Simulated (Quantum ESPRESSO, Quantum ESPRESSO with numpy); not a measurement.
# AlP under biaxial strain, [111] free, part 3 of 3

How do the gap, the valleys and the masses of AlP change in a film strained to its substrate, grown along [111]? The cell was relaxed beforehand at this level; its volume lies 3.1 % over that of the starting entry.

Quantum ESPRESSO 7.5; DFT PBE, scalar-relativistic, plane waves, PseudoDojo norm-conserving pseudopotentials, table sr-pbe-0.4.1-standard.

So far, gap (eV): step 4 (band edges, strain +0 %) 1.63; step 8 (strain 0.005) 1.60; step 10 (strain -0.01) 1.55; step 12 (strain 0.01) 1.57; step 14 (strain -0.015) 1.50.

The database entry behind the starting cell differs from later determinations by our own check (0.1 to 0.3 % short, probably kX units), so it need not match the best structure at ambient conditions.

### 16. Band edges, strain +1.5 %

Input file bands.in:

```
&control
  verbosity = 'high'
   calculation = 'bands'
   prefix = 'x'
   outdir = './tmp'
   pseudo_dir = './pseudo'
/
&system
  nbnd = 12
   ibrav = 0
   nat = 2
   ntyp = 2
   ecutwfc = 44.0
   occupations = 'smearing'
   smearing = 'gaussian'
   degauss = 0.001
/
&electrons
  diago_full_acc = .true.
  diago_thr_init = 1.0d-9
   conv_thr = 1.0d-10
   mixing_beta = 0.7
   electron_maxstep = 100
/
ATOMIC_SPECIES
 Al     26.9815  Al.upf
 P      30.9738  P.upf
CELL_PARAMETERS angstrom
    -0.041047552    2.753477649    2.753477649
     2.753477649   -0.041047552    2.753477649
     2.753477649    2.753477649   -0.041047552
ATOMIC_POSITIONS crystal
 Al     0.001043574   0.001043574   0.001043574
 P      0.748956426   0.748956426   0.748956426
K_POINTS crystal
 106
   0.000000000  0.500000000  0.500000000 1
  -0.000261317  0.517529183  0.517529183 1
   0.017529183  0.499738683  0.517529183 1
   0.017529183  0.517529183  0.499738683 1
   0.012210225  0.512210225  0.524790009 1
  -0.012579783  0.512579783  0.500000000 1
   0.012210225  0.524790009  0.512210225 1
  -0.012579783  0.500000000  0.512579783 1
      [... 98 more points cut here ...]
```

On the command line:

```sh
> OMP_NUM_THREADS=1 mpirun -n 4 pw.x -nk 4 -in bands.in > bands.out
```

What it wrote:

```text
[banner, memory and clock lines left out]
Program PWSCF v.7.5

     Atomic positions and unit cell read from directory:
     ./tmp/x.save/

     Message from routine setup:
     using ibrav=0 with symmetry is DISCOURAGED, use correct ibrav instead

     G-vector sticks info

     bravais-lattice index     =            0
     lattice parameter (alat)  =       7.3590  a.u.
     unit-cell volume          =     288.0547 (a.u.)^3
     number of atoms/cell      =            2
     number of atomic types    =            2
     number of electrons       =         8.00
[...]
16.0962  16.5030  16.5128  17.1918

          k = 0.7020 0.0300 0.0052 (  1411 PWs)   bands (ev):

    -4.4782  -0.5590   2.4836   2.6520   6.2611   7.1054  15.0783  15.2164
    15.9467  16.3881  16.6013  17.3229

          k = 0.7020 0.0052 0.0300 (  1411 PWs)   bands (ev):

    -4.4782  -0.5590   2.4836   2.6520   6.2611   7.1054  15.0783  15.2164
    15.9467  16.3881  16.6013  17.3229

     [... levels at further points cut ...]
          k = 0.0107-0.0107-0.0107 (  1429 PWs)   bands (ev):

    -6.6533   4.5081   4.5294   4.6888   7.4599   8.9931   8.9952   9.2861
    13.3336  13.3346  14.5721  16.6407

     XML data file, pseudopotentials, collected wavefunctions
```

Elapsed: 5 s, on 4 MPI ranks of Arm Neoverse V2, shared host; peak memory 0.21 GiB; 20 s of CPU time.

Principal masses from central differences at 0.008 and 0.03 1/Å; none where several bands meet, where no mass tensor could be fitted or where the gap at the point is too small for a parabola; 0.04 and 0.08 1/Å away from Γ, extrapolated to zero step, since the plane-wave count jumps with k. Band extrema:

```
      band  point  k1   k2   k3  valleys in the zone  degeneracy  E - E_VBM (eV)  direct gap there (eV)  m1 (m_e)  m2 (m_e)  m3 (m_e)  DOS mass of one valley (m_e)  conductivity mass (m_e)  non-parabolicity (1/eV)
conduction      X   0  0.5  0.5                    3           1           1.544                  3.573     0.215     0.316     0.826                         0.383                    0.332                        -
   valence      Γ   0    0    0                    1           1               0                  2.746     0.139      1.29      1.29                         0.615                    0.343                        -
```

The gap is 1.544 eV, -81 meV against the first member of the series.

### 17. Cell, strain -2 %

The cell differs from the one that the last finished run ended in (α 61.0 → 58.7°, β 61.0 → 58.7°, γ 61.0 → 58.7°; other edges change by under 0.2 %).

Input file relax.in:

```
&control
   calculation = 'relax'
   prefix = 'x'
   outdir = './tmp'
   pseudo_dir = './pseudo'
   tprnfor = .true.
   tstress = .true.
   forc_conv_thr = 1.5d-04
   etot_conv_thr = 1.0d-06
   nstep = 40
/
&system
   ibrav = 0
   nat = 2
   ntyp = 2
   ecutwfc = 44.0
   occupations = 'smearing'
   smearing = 'gaussian'
   degauss = 0.001
/
&electrons
   conv_thr = 1.0d-10
   mixing_beta = 0.7
   electron_maxstep = 100
/
&ions
/
ATOMIC_SPECIES
 Al     26.9815  Al.upf
 P      30.9738  P.upf
CELL_PARAMETERS angstrom
     0.056096800    2.754259063    2.754259063
     2.754259063    0.056096800    2.754259063
     2.754259063    2.754259063    0.056096800
ATOMIC_POSITIONS crystal
 Al     0.000000000   0.000000000   0.000000000
 P      0.750000000   0.750000000   0.750000000
K_POINTS automatic
 8 8 8 0 0 0
```

On the command line:

```sh
> OMP_NUM_THREADS=1 mpirun -n 4 pw.x -nk 4 -in relax.in > relax.out
```

What it wrote:

```text
[banner, memory and clock lines left out]
Program PWSCF v.7.5

     Message from routine setup:
     using ibrav=0 with symmetry is DISCOURAGED, use correct ibrav instead

     G-vector sticks info

     bravais-lattice index     =            0
     lattice parameter (alat)  =       7.3615  a.u.
     unit-cell volume          =     273.3807 (a.u.)^3
     number of atoms/cell      =            2
     number of atomic types    =            2
[...]
bfgs converged in   5 scf cycles and   4 bfgs steps
     (criteria: energy <  1.0E-06 Ry, force <  1.5E-04 Ry/Bohr)

     End of BFGS Geometry Optimization

     Final energy             =     -18.5760902042 Ry

     File ./tmp/x.bfgs deleted, as requested
Begin final coordinates

ATOMIC_POSITIONS (crystal)
Al              -0.0015376465       -0.0015376465       -0.0015376465
P                0.7515376465        0.7515376465        0.7515376465
End final coordinates

     XML data file, charge density, pseudopotentials, collected wavefunctions
[key lines of the parts left out:]
!    total energy              =     -18.57609020 Ry
the Fermi energy is     6.2477 ev
convergence has been achieved in   4 iterations
```

Wall time 7.4 s (4 MPI ranks); peak memory 0.21 GiB.

With a free strain of +1.06 %, built into this cell, the stress on the free axis is gone.

### 18. Band edges, strain -2 %

Input file bands.in:

```
&control
  verbosity = 'high'
   calculation = 'bands'
   prefix = 'x'
   outdir = './tmp'
   pseudo_dir = './pseudo'
/
&system
  nbnd = 12
   ibrav = 0
   nat = 2
   ntyp = 2
   ecutwfc = 44.0
   occupations = 'smearing'
   smearing = 'gaussian'
   degauss = 0.001
/
&electrons
  diago_full_acc = .true.
  diago_thr_init = 1.0d-9
   conv_thr = 1.0d-10
   mixing_beta = 0.7
   electron_maxstep = 100
/
ATOMIC_SPECIES
 Al     26.9815  Al.upf
 P      30.9738  P.upf
CELL_PARAMETERS angstrom
     0.056096800    2.754259063    2.754259063
     2.754259063    0.056096800    2.754259063
     2.754259063    2.754259063    0.056096800
ATOMIC_POSITIONS crystal
 Al    -0.001537646  -0.001537646  -0.001537646
 P      0.751537646   0.751537646   0.751537646
K_POINTS crystal
 159
   0.000000000  0.500000000  0.500000000 1
   0.000357123  0.517534158  0.517534158 1
   0.017534158  0.500357123  0.517534158 1
   0.017534158  0.517534158  0.500357123 1
   0.012651046  0.512651046  0.524797044 1
  -0.012145998  0.512145998  0.500000000 1
   0.012651046  0.524797044  0.512651046 1
  -0.012145998  0.500000000  0.512145998 1
      [... 151 more points cut here ...]
```

On the command line:

```sh
> OMP_NUM_THREADS=1 mpirun -n 4 pw.x -nk 4 -in bands.in > bands.out
```

What it wrote:

```text
[banner, memory and clock lines left out]
Program PWSCF v.7.5

     Atomic positions and unit cell read from directory:
     ./tmp/x.save/

     Message from routine setup:
     using ibrav=0 with symmetry is DISCOURAGED, use correct ibrav instead

     G-vector sticks info

     bravais-lattice index     =            0
     lattice parameter (alat)  =       7.3615  a.u.
     unit-cell volume          =     273.3807 (a.u.)^3
     number of atoms/cell      =            2
     number of atomic types    =            2
     number of electrons       =         8.00
[...]
17.1225  17.1749  17.2952  17.9101

          k = 0.7146 0.0175-0.0073 (  1345 PWs)   bands (ev):

    -4.1007  -0.2399   2.8297   3.0784   6.6422   7.5970  15.9748  16.1145
    16.8466  17.0721  17.4686  18.0502

          k = 0.7146-0.0073 0.0175 (  1345 PWs)   bands (ev):

    -4.1007  -0.2399   2.8297   3.0784   6.6422   7.5970  15.9748  16.1145
    16.8466  17.0721  17.4686  18.0502

     [... levels at further points cut ...]
          k = 0.0731 0.0158-0.0290 (  1355 PWs)   bands (ev):

    -6.4108   4.7274   4.9137   5.0954   8.5428   9.5636   9.7874   9.9338
    13.5461  13.8964  15.6496  17.2935

     XML data file, pseudopotentials, collected wavefunctions
```

Wall time 7.5 s (4 MPI ranks); peak memory 0.21 GiB; 30 s of CPU time.

Principal masses from central differences at 0.008 and 0.03 1/Å; none where several bands meet, where no mass tensor could be fitted or where the gap at the point is too small for a parabola; 0.04 and 0.08 1/Å away from Γ, extrapolated to zero step, since the plane-wave count jumps with k; further search points (duplicates, points on the flank of a listed extremum, points without a mass tensor) are left out. Band extrema:

```csv
band,point,k1,k2,k3,valleys in the zone,degeneracy,E - E_VBM (eV),direct gap there (eV),m1 (m_e),m2 (m_e),m3 (m_e),DOS mass of one valley (m_e),conductivity mass (m_e),non-parabolicity (1/eV)
conduction,X,0,0.5,0.5,3,1,1.448,3.526,0.201,0.326,0.776,0.371,0.322,-
valence,Γ,0,0,0,1,2,0,3.13,-,-,-,-,-,-
```

The gap is 1.448 eV, -178 meV against the first member of the series.

### 19. Cell, strain +2 %

The cell differs from the one that the last finished run ended in (α 58.7 → 61.3°, β 58.7 → 61.3°, γ 58.7 → 61.3°; other edges change by under 0.2 %).

Edit relax.in of step 17 so:

```diff
@@ -31,5 +31,5 @@
 CELL_PARAMETERS angstrom
-     0.056096800    2.754259063    2.754259063
-     2.754259063    0.056096800    2.754259063
-     2.754259063    2.754259063    0.056096800
+    -0.054833610    2.753457725    2.753457725
+     2.753457725   -0.054833610    2.753457725
+     2.753457725    2.753457725   -0.054833610
 ATOMIC_POSITIONS crystal
```

On the command line:

```sh
> OMP_NUM_THREADS=1 mpirun -n 4 pw.x -nk 4 -in relax.in > relax.out
```

What it wrote:

```text
[banner, memory and clock lines left out]
Program PWSCF v.7.5

     Message from routine setup:
     using ibrav=0 with symmetry is DISCOURAGED, use correct ibrav instead

     G-vector sticks info

     bravais-lattice index     =            0
     lattice parameter (alat)  =       7.3593  a.u.
     unit-cell volume          =     290.1638 (a.u.)^3
     number of atoms/cell      =            2
     number of atomic types    =            2
[...]
bfgs converged in   5 scf cycles and   4 bfgs steps
     (criteria: energy <  1.0E-06 Ry, force <  1.5E-04 Ry/Bohr)

     End of BFGS Geometry Optimization

     Final energy             =     -18.5761900940 Ry

     File ./tmp/x.bfgs deleted, as requested
Begin final coordinates

ATOMIC_POSITIONS (crystal)
Al               0.0013811256        0.0013811256        0.0013811256
P                0.7486188744        0.7486188744        0.7486188744
End final coordinates

     XML data file, charge density, pseudopotentials, collected wavefunctions
[key lines of the parts left out:]
!    total energy              =     -18.57619009 Ry
the Fermi energy is     5.5915 ev
convergence has been achieved in   4 iterations
```

The job ended after 7.2 s (4 MPI ranks; peak memory 0.21 GiB).

With a free strain of -0.99 %, built into this cell, the stress on the free axis is gone.

### 20. Band edges, strain +2 %

Input file bands.in:

```
&control
  verbosity = 'high'
   calculation = 'bands'
   prefix = 'x'
   outdir = './tmp'
   pseudo_dir = './pseudo'
/
&system
  nbnd = 12
   ibrav = 0
   nat = 2
   ntyp = 2
   ecutwfc = 44.0
   occupations = 'smearing'
   smearing = 'gaussian'
   degauss = 0.001
/
&electrons
  diago_full_acc = .true.
  diago_thr_init = 1.0d-9
   conv_thr = 1.0d-10
   mixing_beta = 0.7
   electron_maxstep = 100
/
ATOMIC_SPECIES
 Al     26.9815  Al.upf
 P      30.9738  P.upf
CELL_PARAMETERS angstrom
    -0.054833610    2.753457725    2.753457725
     2.753457725   -0.054833610    2.753457725
     2.753457725    2.753457725   -0.054833610
ATOMIC_POSITIONS crystal
 Al     0.001381126   0.001381126   0.001381126
 P      0.748618874   0.748618874   0.748618874
K_POINTS crystal
 106
   0.000000000  0.500000000  0.500000000 1
  -0.000349082  0.517529056  0.517529056 1
   0.017529056  0.499650918  0.517529056 1
   0.017529056  0.517529056  0.499650918 1
   0.012148077  0.512148077  0.524789829 1
  -0.012641753  0.512641753  0.500000000 1
   0.012148077  0.524789829  0.512148077 1
  -0.012641753  0.500000000  0.512641753 1
      [... 98 more points cut here ...]
```

On the command line:

```sh
> OMP_NUM_THREADS=1 mpirun -n 4 pw.x -nk 4 -in bands.in > bands.out
```

What it wrote:

```text
[banner, memory and clock lines left out]
Program PWSCF v.7.5

     Atomic positions and unit cell read from directory:
     ./tmp/x.save/

     Message from routine setup:
     using ibrav=0 with symmetry is DISCOURAGED, use correct ibrav instead

     G-vector sticks info

     bravais-lattice index     =            0
     lattice parameter (alat)  =       7.3593  a.u.
     unit-cell volume          =     290.1638 (a.u.)^3
     number of atoms/cell      =            2
     number of atomic types    =            2
     number of electrons       =         8.00
[...]
15.9772  16.3910  16.4092  17.1227

          k = 0.7003 0.0318 0.0070 (  1423 PWs)   bands (ev):

    -4.5280  -0.6010   2.4065   2.6290   6.1975   7.0509  14.9047  15.0867
    15.8405  16.2826  16.4871  17.2511

          k = 0.7003 0.0070 0.0318 (  1423 PWs)   bands (ev):

    -4.5280  -0.6010   2.4065   2.6290   6.1975   7.0509  14.9047  15.0867
    15.8405  16.2826  16.4871  17.2511

     [... levels at further points cut ...]
          k = 0.0107-0.0107-0.0107 (  1439 PWs)   bands (ev):

    -6.6797   4.4266   4.4483   4.6549   7.3155   8.8899   8.8917   9.2870
    13.2611  13.2624  14.4607  16.5452

     XML data file, pseudopotentials, collected wavefunctions
```

The job ended after 5.4 s (4 MPI ranks; peak memory 0.21 GiB).

Principal masses from central differences at 0.008 and 0.03 1/Å; none where several bands meet, where no mass tensor could be fitted or where the gap at the point is too small for a parabola; 0.04 and 0.08 1/Å away from Γ, extrapolated to zero step, since the plane-wave count jumps with k. Band extrema:

| band | point | k1 | k2 | k3 | valleys in the zone | degeneracy | E - E_VBM (eV) | direct gap there (eV) | m1 (m_e) | m2 (m_e) | m3 (m_e) | DOS mass of one valley (m_e) | conductivity mass (m_e) | non-parabolicity (1/eV) |
| --- | --- | --- | --- | --- | --- | --- | --- | --- | --- | --- | --- | --- | --- | --- |
| conduction | X | 0 | 0.5 | 0.5 | 3 | 1 | 1.514 | 3.532 | 0.206 | 0.343 | 0.829 | 0.388 | 0.334 | - |
| valence | Γ | 0 | 0 | 0 | 1 | 1 | 0 | 2.635 | 0.14 | 1.22 | 1.22 | 0.592 | 0.341 | - |

The gap is 1.514 eV, -111 meV against the first member of the series.

### 21. The series

This step: DFT PBE, scalar-relativistic, plane waves, PseudoDojo norm-conserving pseudopotentials, table sr-pbe-0.4.1-standard (Quantum ESPRESSO with numpy post-processing).

In-plane strain imposed, axis 111 free. Series, by row:

```csv
imposed strain,strain of the first free axis,strain of the second free axis,pressure (GPa),volume (Å³/atom),gap (eV),VBM,CBM,electron conductivity mass (m_e),hole conductivity mass (m_e),next valence level below the top (eV)
-0.02,0.01056,-,2.6,20.25,1.448,Γ,"X (0,0.5,0.5)",0.322,0.641,-
-0.015,0.00793,-,1.92,20.41,1.499,Γ,"X (0,0.5,0.5)",0.323,0.654,-
-0.01,0.00522,-,1.27,20.56,1.546,Γ,"X (0,0.5,0.5)",0.324,0.673,-
-0.005,0.00254,-,0.63,20.71,1.588,Γ,"X (0,0.5,0.5)",0.326,0.691,0.0622
0,0,-,0,20.87,1.625,Γ,"X (0,0.5,0.5)",0.327,0.569,-
0.005,-0.00254,-,-0.6,21.03,1.598,Γ,"X (0,0.5,0.5)",0.329,0.349,0.0584
0.01,-0.00495,-,-1.19,21.18,1.571,Γ,"X (0,0.5,0.5)",0.331,0.345,0.112
0.015,-0.00736,-,-1.76,21.34,1.544,Γ,"X (0,0.5,0.5)",0.332,0.343,-
0.02,-0.00987,-,-2.3,21.5,1.514,Γ,"X (0,0.5,0.5)",0.334,0.341,-
```

### 22. Summary of results

- strain -2 %: gap 1.448 eV, electron conductivity mass 0.322 mₑ
- strain -1.5 %: gap 1.499 eV, electron conductivity mass 0.323 mₑ
- strain -1 %: gap 1.546 eV, electron conductivity mass 0.324 mₑ
- strain -0.5 %: gap 1.588 eV, electron conductivity mass 0.326 mₑ
- strain +0 %: gap 1.625 eV, electron conductivity mass 0.327 mₑ
- strain +0.5 %: gap 1.598 eV, electron conductivity mass 0.329 mₑ
- strain +1 %: gap 1.571 eV, electron conductivity mass 0.331 mₑ
- strain +1.5 %: gap 1.544 eV, electron conductivity mass 0.332 mₑ
- strain +2 %: gap 1.514 eV, electron conductivity mass 0.334 mₑ

Under compression the gap changes by -89 meV for each per cent of compression (line through 5 points, worst residual 5 meV). Under tension the gap changes by -55 meV for each per cent of tension (line through 5 points, worst residual 1 meV). At small strain the free axis responds with -0.51 times the imposed strain. The strain splits the valence top: the next level lies 62 meV below it at -0.5 % and 112 meV below it at +1 %. Without spin–orbit coupling, spacings that are not well above its splitting, and the hole masses, are not those of the real crystal. The structure type is kept, and no dislocations or phase changes relieve the strain. Valleys keep the names that they have in the unstrained crystal. The electron mass in the table averages three directions; which valleys are lowest decides the masses in and across the plane. Masses in the series are curvatures where the edge is a single band and thermal averages where it is degenerate or crowded, so they are not all alike in kind. Semilocal functionals usually give gaps that are too small, and light masses that are too light along with them.

[Launcher and loader lines and one remark on files are left out of these logs.]

[Logs are printed without paths, hosts, clocks, repeated set-up lines and the standing remarks that a program may print on its own settings, such as how far it seeks lower states.]

[Hosts, paths, dates, database ids (printed as entryN), source tags and the programs' standing remarks are cut or masked in the printed files.]
